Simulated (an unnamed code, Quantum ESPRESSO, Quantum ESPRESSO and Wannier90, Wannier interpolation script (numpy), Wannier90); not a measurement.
**Berry curvature and Hall response of FeCo**

How large a transverse current does the Berry curvature of FeCo drive, and how does it follow the filling?

Method: PBE, plane waves, spinors with spin–orbit coupling; Wannier interpolation, in Quantum ESPRESSO and Wannier90.

## (1) The starting structure

The structure is cubic, space group Pm-3m (No. 221). The conventional cell has a = 2.857 Å, b = 2.857 Å, c = 2.857 Å, α = 90.00°, β = 90.00°, γ = 90.00°. Nearest to Fe lie 8 Co at 2.47 Å. Nearest to Co lie 8 Fe at 2.47 Å. Farther neighbours are not listed.

The cell is taken from the Crystallography Open Database. 

## (2) SCF on spinors

Without spin–orbit coupling the anomalous Hall conductivity of a collinear magnet vanishes, so the run uses two-component states. It also sets the energy scale for the windows of the Wannier step. With the coupling on, the direction of the moments lowers the symmetry and decides which components may be finite.

Starting order: parallel moments, majority spin along (0.00, 0.00, 1.00).

Input file scf.in:

```
&control
  calculation = 'scf', prefix = 'w', outdir = './tmp', pseudo_dir = './pseudo'
/
&system
  ibrav = 0, nat = 2, ntyp = 2
  ecutwfc = 82
  occupations = 'smearing', smearing = 'fd', degauss = 0.003675
  nbnd = 55
  noncolin = .true., lspinorb = .true.
  starting_magnetization(1) = 0.262, angle1(1) = 0.0000, angle2(1) = 0.0000
  starting_magnetization(2) = 0.159, angle1(2) = 0.0000, angle2(2) = 0.0000
/
&electrons
  conv_thr = 1e-09, mixing_beta = 0.4, mixing_mode = 'plain', electron_maxstep = 100
/
CELL_PARAMETERS angstrom
 2.85700000 0.00000000 0.00000000
 0.00000000 2.85700000 0.00000000
 0.00000000 0.00000000 2.85700000
ATOMIC_SPECIES
 Fe 1.0 Fe.upf
 Co 1.0 Co.upf
ATOMIC_POSITIONS crystal
 Fe 0.50000000 0.50000000 0.50000000
 Co 0.00000000 0.00000000 0.00000000
K_POINTS automatic
 7 7 7 0 0 0
```

Started as:

```sh
OMP_NUM_THREADS=1 mpirun -n 4 pw.x -nk 4 -in scf.in > scf.out
```

What it wrote:

```text
[excerpt: banner, timings and solver notes left out]
Program PWSCF v.7.5 starts
     bravais-lattice index     =            0
     lattice parameter (alat)  =       5.3989  a.u.
     unit-cell volume          =     157.3719 (a.u.)^3
     number of atoms/cell      =            2
     number of atomic types    =            2
     number of electrons       =        33.00
     number of Kohn-Sham states=           55
     kinetic-energy cutoff     =      82.0000  Ry
     charge density cutoff     =     328.0000  Ry
     scf convergence threshold =      1.0E-09
     mixing beta               =       0.4000
     number of iterations used =            8  plain     mixing
     Exchange-correlation= PBE
                           (   1   4   3   4   0   0   0)
     Noncollinear calculation with spin-orbit
     celldm(1)=   5.398948  celldm(2)=   0.000000  celldm(3)=   0.000000
     celldm(4)=   0.000000  celldm(5)=   0.000000  celldm(6)=   0.000000
     crystal axes: (cart. coord. in units of alat)
               a(1) = (   1.000000   0.000000   0.000000 )
               a(2) = (   0.000000   1.000000   0.000000 )
               a(3) = (   0.000000   0.000000   1.000000 )
     reciprocal axes: (cart. coord. in units 2 pi/alat)
               b(1) = (  1.000000  0.000000  0.000000 )
               b(2) = (  0.000000  1.000000  0.000000 )
               b(3) = (  0.000000  0.000000  1.000000 )
     PseudoPot. # 1 for Fe read from file:
     ./pseudo/Fe.upf
     Pseudo is Norm-conserving + core correction, Zval = 16.0
     Generated using ONCVPSP code by D. R. Hamann
     PseudoPot. # 2 for Co read from file:
     ./pseudo/Co.upf
     Pseudo is Norm-conserving + core correction, Zval = 17.0
     Generated using ONCVPSP code by D. R. Hamann
     atomic species   valence    mass     pseudopotential
     Fe               16.00     1.00000     Fe( 1.00)
     Co               17.00     1.00000     Co( 1.00)
     16 Sym. Ops., with inversion, found
   Cartesian axes
     site n.     atom                  positions (alat units)
         1        Fe     tau(   1) = (   0.5000000   0.5000000   0.5000000  )
         2        Co     tau(   2) = (   0.0000000   0.0000000   0.0000000  )
     number of k points=    40  Fermi-Dirac smearing, width (Ry)=  0.0037
                       cart. coord. in units 2pi/alat
        k(    1) = (   0.0000000   0.0000000   0.0000000), wk =   0.0029155
        k(    2) = (   0.0000000   0.0000000   0.1428571), wk =   0.0058309
[... cut ...]
    16.0789  16.1288  16.2629  16.3429  16.4088  16.8740  17.1391  17.1816
    18.9141  19.0027  19.1176  19.2854  19.9095  20.0966  20.8181  21.5041
    24.4514  25.7142  25.8154  26.8496  32.0557  32.5004  33.7821  34.0702
    34.9751  35.3988  36.4261  36.8604  42.4117  42.7196  43.1646
          k = 0.2857 0.4286 0.2857 (  1973 PWs)   bands (ev):
   -77.9400 -76.0258 -70.6037 -67.4573 -42.1661 -41.7014 -40.6794 -39.4698
   -39.0025 -38.6548 -37.4101 -36.9360 -36.2570 -33.8174 -33.3393 -32.9713
    13.5765  13.9006  14.1513  14.3656  14.5751  14.6037  14.8836  15.3288
    15.9304  16.1426  16.1788  16.2704  16.3525  16.4397  16.5349  16.6350
    18.9550  19.0919  19.3051  19.3446  19.7758  21.2305  21.3763  22.8330
    26.3353  27.2984  27.4915  28.2158  28.9665  29.6932  29.7588  30.3469
    34.0743  34.5261  36.3181  36.7941  44.2657  44.3739  46.0862
          k = 0.4286 0.4286 0.2857 (  1968 PWs)   bands (ev):
   -77.9391 -76.0248 -70.6022 -67.4555 -42.1707 -41.7010 -40.6853 -39.4739
   -39.0012 -38.6613 -37.4177 -36.9362 -36.2659 -33.8259 -33.3388 -32.9816
    13.5778  13.8800  14.1350  14.1985  15.0634  15.0931  15.1114  15.3119
    15.9030  15.9300  16.3349  16.3746  16.4051  16.4751  16.4948  16.5838
    19.0054  19.0366  19.5837  19.8927  20.7860  22.2025  22.3151  23.3921
    24.7684  25.9381  26.3586  27.2919  28.5777  29.2269  30.5602  31.1312
    31.3659  31.8681  33.3563  33.9002  46.5772  46.6354  47.6820
     the Fermi energy is    18.4146 ev
!    total energy              =    -556.69030473 Ry
     estimated scf accuracy    <          7.9E-10 Ry
     smearing contrib. (-TS)   =      -0.00072978 Ry
     internal energy E=F+TS    =    -556.68957495 Ry
     The total energy is F=E-TS. E is the sum of the following terms:
     one-electron contribution =    -238.00834746 Ry
     hartree contribution      =     140.18201120 Ry
     xc contribution           =     -91.64716925 Ry
     ewald contribution        =    -367.21606944 Ry
     total magnetization       =    -0.00    -0.00     4.55 Bohr mag/cell
     absolute magnetization    =     4.89 Bohr mag/cell
     convergence has been achieved in  12 iterations
     XML data file, charge density, pseudopotentials, collected wavefunctions
     Called by init_run:
     Called by electrons:
     Called by c_bands:
     Called by *egterg:
     Called by h_psi:
                                        0.00s GPU  (     425 calls)
     General routines
     Parallel routines
=------------------------------------------------------------------------------=
   JOB DONE.
=------------------------------------------------------------------------------=
=------------------------------------------------------------------------------=
   JOB DONE.
=------------------------------------------------------------------------------=
```

Run time: 53 s. Hardware: 4 MPI ranks of Arm Neoverse N1, shared host; 3.6 min of CPU time.

Numbers from this step:

| Property | Result |
| --- | --- |
| Fermi energy | 18.41 eV |
| magnetization | 0, 0, 4.55 μB |
| absolute magnetization | 4.89 μB |

Spin moment in the sphere by atom:

```
atom  x (μB)  y (μB)  z (μB)  size
 Fe1    0.00    0.00    2.87  2.87
 Co2    0.00    0.00    1.82  1.82
```

The run ends ferromagnetic, in the typed pattern.

## (3) States along a path

A path that lies mostly off the mesh serves as the test of the interpolation.

Input file bands.in:

```
&control
  calculation = 'bands', prefix = 'w', outdir = './tmp', pseudo_dir = './pseudo', verbosity = 'low'
/
&system
  ibrav = 0, nat = 2, ntyp = 2
  ecutwfc = 82
  occupations = 'smearing', smearing = 'fd', degauss = 0.003675
  nbnd = 55
  noncolin = .true., lspinorb = .true.
  starting_magnetization(1) = 0.262, angle1(1) = 0.0000, angle2(1) = 0.0000
  starting_magnetization(2) = 0.159, angle1(2) = 0.0000, angle2(2) = 0.0000
/
&electrons
  conv_thr = 1e-09, mixing_beta = 0.4, mixing_mode = 'plain', electron_maxstep = 100, diago_full_acc = .true.
/
CELL_PARAMETERS angstrom
 2.85700000 0.00000000 0.00000000
 0.00000000 2.85700000 0.00000000
 0.00000000 0.00000000 2.85700000
ATOMIC_SPECIES
 Fe 1.0 Fe.upf
 Co 1.0 Co.upf
ATOMIC_POSITIONS crystal
 Fe 0.50000000 0.50000000 0.50000000
 Co 0.00000000 0.00000000 0.00000000
K_POINTS crystal_b
6
 0.00000000 0.00000000 0.00000000 10
 0.00000000 0.50000000 0.00000000 10
 0.50000000 0.50000000 0.00000000 10
 0.00000000 0.00000000 0.00000000 10
 0.50000000 0.50000000 0.50000000 10
 0.00000000 0.50000000 0.00000000 10
```

Started as:

```sh
OMP_NUM_THREADS=1 mpirun -n 4 pw.x -nk 4 -in bands.in > bands.out
```

What it wrote:

```text
[excerpt: banner, timings and solver notes left out]
[banner, memory and clock lines left out]
     bravais-lattice index     =            0
     lattice parameter (alat)  =       5.3989  a.u.
     unit-cell volume          =     157.3719 (a.u.)^3
     number of atoms/cell      =            2
     number of atomic types    =            2
     number of electrons       =        33.00
     number of Kohn-Sham states=           55
     kinetic-energy cutoff     =      82.0000  Ry
     charge density cutoff     =     328.0000  Ry
     Exchange-correlation= PBE
[...]
-77.9428 -76.0289 -70.6094 -67.4636 -42.1573 -41.6832 -40.6693 -39.4578
   -38.9793 -38.6440 -37.4029 -36.9085 -36.2472 -33.8074 -33.3047 -32.9591
    12.9860  13.0794  13.4835  13.6360  14.4564  14.6429  15.4056  15.4082
    15.7504  15.7535  16.0906  16.3607  16.7482  17.2503  17.2759  17.2979
    17.4125  17.5504  18.0389  18.1463  18.1499  19.1314  19.5480  20.5076
    34.0369  34.0373  34.1878  34.1884  34.6025  34.6242  34.6247  34.7798
    34.7826  34.9491  34.9532  35.7498  36.7392  37.1088  37.2145
     XML data file, pseudopotentials, collected wavefunctions
                                        0.00s GPU  (     471 calls)
                                        0.00s GPU  (     471 calls)
```

The job ended after 41 s (4 MPI ranks; 2.7 min of CPU time).

## (4) Non-self-consistent run

This interface needs every point of a uniform mesh, without symmetry, and many empty states for the outer window.

Input file nscf.in:

```
&control
  calculation = 'nscf', prefix = 'w', outdir = './tmp', pseudo_dir = './pseudo', verbosity = 'low'
/
&system
  ibrav = 0, nat = 2, ntyp = 2
  ecutwfc = 82
  occupations = 'smearing', smearing = 'fd', degauss = 0.003675
  nbnd = 90
  noncolin = .true., lspinorb = .true.
  starting_magnetization(1) = 0.262, angle1(1) = 0.0000, angle2(1) = 0.0000
  starting_magnetization(2) = 0.159, angle1(2) = 0.0000, angle2(2) = 0.0000
  nosym = .true., noinv = .true.
/
&electrons
  conv_thr = 1e-09, mixing_beta = 0.4, mixing_mode = 'plain', electron_maxstep = 100, diago_full_acc = .true.
/
CELL_PARAMETERS angstrom
 2.85700000 0.00000000 0.00000000
 0.00000000 2.85700000 0.00000000
 0.00000000 0.00000000 2.85700000
ATOMIC_SPECIES
 Fe 1.0 Fe.upf
 Co 1.0 Co.upf
ATOMIC_POSITIONS crystal
 Fe 0.50000000 0.50000000 0.50000000
 Co 0.00000000 0.00000000 0.00000000
K_POINTS crystal
125
 0.0000000000 0.0000000000 0.0000000000 0.00800000
 0.0000000000 0.0000000000 0.2000000000 0.00800000
 0.0000000000 0.0000000000 0.4000000000 0.00800000
 ... (the rest of the uniform mesh)
```

Started as:

```sh
OMP_NUM_THREADS=1 mpirun -n 4 pw.x -nk 4 -in nscf.in > nscf.out
```

What it wrote:

```text
[excerpt: banner, timings and solver notes left out]
[banner, memory and clock lines left out]
     bravais-lattice index     =            0
     lattice parameter (alat)  =       5.3989  a.u.
     unit-cell volume          =     157.3719 (a.u.)^3
     number of atoms/cell      =            2
     number of atomic types    =            2
     number of electrons       =        33.00
     number of Kohn-Sham states=           90
     kinetic-energy cutoff     =      82.0000  Ry
     charge density cutoff     =     328.0000  Ry
[...]
new r_m :   0.3572 (alat units)  1.9287 (a.u.) for type    2
     The potential is recalculated from file :
     ./tmp/w.save/charge-density
     Starting wfcs are   40 randomized atomic wfcs +   50 random wfcs
     Band Structure Calculation
     End of band structure calculation
     Number of k-points >= 100: set verbosity='high' to print the bands.
     the Fermi energy is    18.4035 ev
     (compare with:    18.4146 eV, computed in scf)
     XML data file, pseudopotentials, collected wavefunctions
                                        0.00s GPU  (    1167 calls)
                                        0.00s GPU  (    1167 calls)
```

It took 3.3 min on 4 MPI ranks; 13 min of CPU time.

## (5) Overlaps, projections and spin matrices

Overlaps between neighbouring points give spreads and the position operator; the spin matrices serve the spin current.

Input file pw2wan.in:

```
&inputpp
  outdir = './tmp', prefix = 'w', seedname = 'w'
  write_mmn = .true., write_amn = .true., write_spn = .true., spn_formatted = .true.
/
```

Started as:

```sh
OMP_NUM_THREADS=1 mpirun -n 4 pw2wannier90.x -in pw2wan.in > pw2wannier90.out
```

What it wrote:

```text
[excerpt: banner, timings and solver notes left out]
[banner, memory and clock lines left out]
     Reading nscf_save data
     ./tmp/w.save/
     IMPORTANT: XC functional enforced from input :
     Exchange-correlation= PBE
                           (   1   4   3   4   0   0   0)
     Any further DFT definition will be discarded
     Please, verify this is what you really want
     Reading collected, re-writing distributed wavefunctions
      Spin CASE ( non-collinear )
  Wannier mode is: standalone
  -----------------
  *** Reading nnkp
  -----------------
[...]
0.500000    0.500000    0.500000  1  1  1    1.000000
[... cut ...]
  *** Compute  A projections
  Number of local k points =      125
  AMN calculated
  ---------------
  *** Compute  M
  ---------------
  Number of local k points =      125
  MMN calculated
  ------------------
  *** Compute  Spin
  ------------------
  Number of local k points =      125
  SPIN calculated
  *** Orbital terms are not computed
  *** SHC terms are not computed
  ----------------
  *** Write bands
  ----------------
  *** Plot info is not printed
  *** Parity info is not printed
  ------------
  *** Stop pp
  ------------
     Internal routines:
     Internal routines:
```

Run time: 54 s. Hardware: 4 MPI ranks; 3.6 min of CPU time.

## (6) Wannier90

The subspace is chosen for smoothness across the zone with the frozen states kept; with no localisation steps the functions are the projections of the trial orbitals on that subspace.

Input file w.win:

```
num_wann = 36
num_bands = 74
exclude_bands = 1-16
dis_win_max = 68.38
dis_froz_max = 21.41
dis_num_iter = 40
dis_conv_tol = 1e-7
dis_mix_ratio = 0.8
num_iter = 0
conv_tol = 1e-6
conv_window = 4
num_print_cycles = 50
guiding_centres = true
spinors = true
spn_formatted = true
write_u_matrices = true
begin projections
f=0.500000,0.500000,0.500000:s;p;d
f=0.000000,0.000000,0.000000:s;p;d
end projections
begin unit_cell_cart
ang
 2.85700000 0.00000000 0.00000000
 0.00000000 2.85700000 0.00000000
 0.00000000 0.00000000 2.85700000
end unit_cell_cart
begin atoms_frac
Fe 0.50000000 0.50000000 0.50000000
Co 0.00000000 0.00000000 0.00000000
end atoms_frac
mp_grid = 5 5 5
begin kpoints
 0.0000000000 0.0000000000 0.0000000000
 0.0000000000 0.0000000000 0.2000000000
 0.0000000000 0.0000000000 0.4000000000
 ... (the rest of the uniform mesh)
end kpoints
```

Started as:

```sh
OMP_NUM_THREADS=1 mpirun -n 4 wannier90.x w > wannier90.out
```

What it wrote:

```text
[excerpt: banners, tables of k-points and intermediate centres left out]
                                    SYSTEM
                                    ------
                              Lattice Vectors (Ang)
                    a_1     2.857000   0.000000   0.000000
                    a_2     0.000000   2.857000   0.000000
                    a_3     0.000000   0.000000   2.857000
                   Unit Cell Volume:      23.32012  (Ang^3)
                        Reciprocal-Space Vectors (Ang^-1)
                    b_1     2.199225   0.000000   0.000000
                    b_2     0.000000   2.199225   0.000000
                    b_3     0.000000   0.000000   2.199225
 *----------------------------------------------------------------------------*
 |   Site       Fractional Coordinate          Cartesian Coordinate (Ang)     |
 +----------------------------------------------------------------------------+
 | fe   1   0.50000   0.50000   0.50000   |    1.42850   1.42850   1.42850    |
 | co   1   0.00000   0.00000   0.00000   |    0.00000   0.00000   0.00000    |
 *----------------------------------------------------------------------------*
                                ------------
                                K-POINT GRID
[... cut ...]
  WF centre and spread   18  (  1.428500,  1.428500,  1.428500 )     0.55571181
  WF centre and spread   19  ( -0.000000,  0.000000, -0.000000 )     1.60445813
  WF centre and spread   20  (  0.000000, -0.000000, -0.000000 )     1.61905334
  WF centre and spread   21  ( -0.000000,  0.000000, -0.000000 )     1.54269166
  WF centre and spread   22  (  0.000000,  0.000000,  0.000000 )     1.56434988
  WF centre and spread   23  ( -0.000000, -0.000000,  0.000000 )     1.54265276
  WF centre and spread   24  ( -0.000000, -0.000000, -0.000000 )     1.56439496
  WF centre and spread   25  (  0.000000, -0.000000,  0.000000 )     1.54265276
  WF centre and spread   26  (  0.000000,  0.000000, -0.000000 )     1.56439496
  WF centre and spread   27  ( -0.000000,  0.000000, -0.000000 )     0.48507087
  WF centre and spread   28  ( -0.000000, -0.000000,  0.000000 )     0.52589320
  WF centre and spread   29  (  0.000000, -0.000000, -0.000000 )     0.50365540
  WF centre and spread   30  (  0.000000, -0.000000, -0.000000 )     0.52270160
  WF centre and spread   31  (  0.000000,  0.000000,  0.000000 )     0.50365540
  WF centre and spread   32  (  0.000000,  0.000000,  0.000000 )     0.52270160
  WF centre and spread   33  ( -0.000000,  0.000000,  0.000000 )     0.48507952
  WF centre and spread   34  ( -0.000000,  0.000000,  0.000000 )     0.52589025
  WF centre and spread   35  ( -0.000000,  0.000000,  0.000000 )     0.50366062
  WF centre and spread   36  ( -0.000000, -0.000000,  0.000000 )     0.52270615
  Sum of centres and spreads ( 25.713000, 25.713000, 25.713000 )    36.02815655
         Spreads (Ang^2)       Omega I      =    19.668199467
        ================       Omega D      =     0.000002205
                               Omega OD     =    16.359954876
    Final Spread (Ang^2)       Omega Total  =    36.028156547
 Writing checkpoint file w.chk... done
 *---------------------------------------------------------------------------*
 |                               PLOTTING                                    |
 *---------------------------------------------------------------------------*
 *===========================================================================*
 *===========================================================================*
 All done: wannier90 exiting
```

Hardware: 4 MPI ranks.

Wannier90's subspace iteration was stopped at its cap, which is common practice; the check of the interpolation is the first test of the model.

This step gave:

```yaml
gauge_invariant_spread: 19.67 Å²
diagonal_spread: 2.21e-6 Å²
off_diagonal_spread: 16.36 Å²
total_spread: 36.03 Å²
```

(Part 1 of 4 ends here.)

[Logs and program files are shortened in this print: banners, set-up blocks, solver, clock and traceback lines can be left out without a mark of their own.]

[Logs are printed without paths, hosts, clocks, repeated set-up lines and the standing remarks that a program may print on its own settings, such as how far it seeks lower states.]

[Hosts, paths, dates, database ids (printed as entryN), source tags and the programs' standing remarks are cut or masked in the printed files.]

[Where a cell is said to come from a database of computed structures, the database is the Materials Project.]

[Lattice constants of own cells that a recipe calls measured were typed without a cited source.]
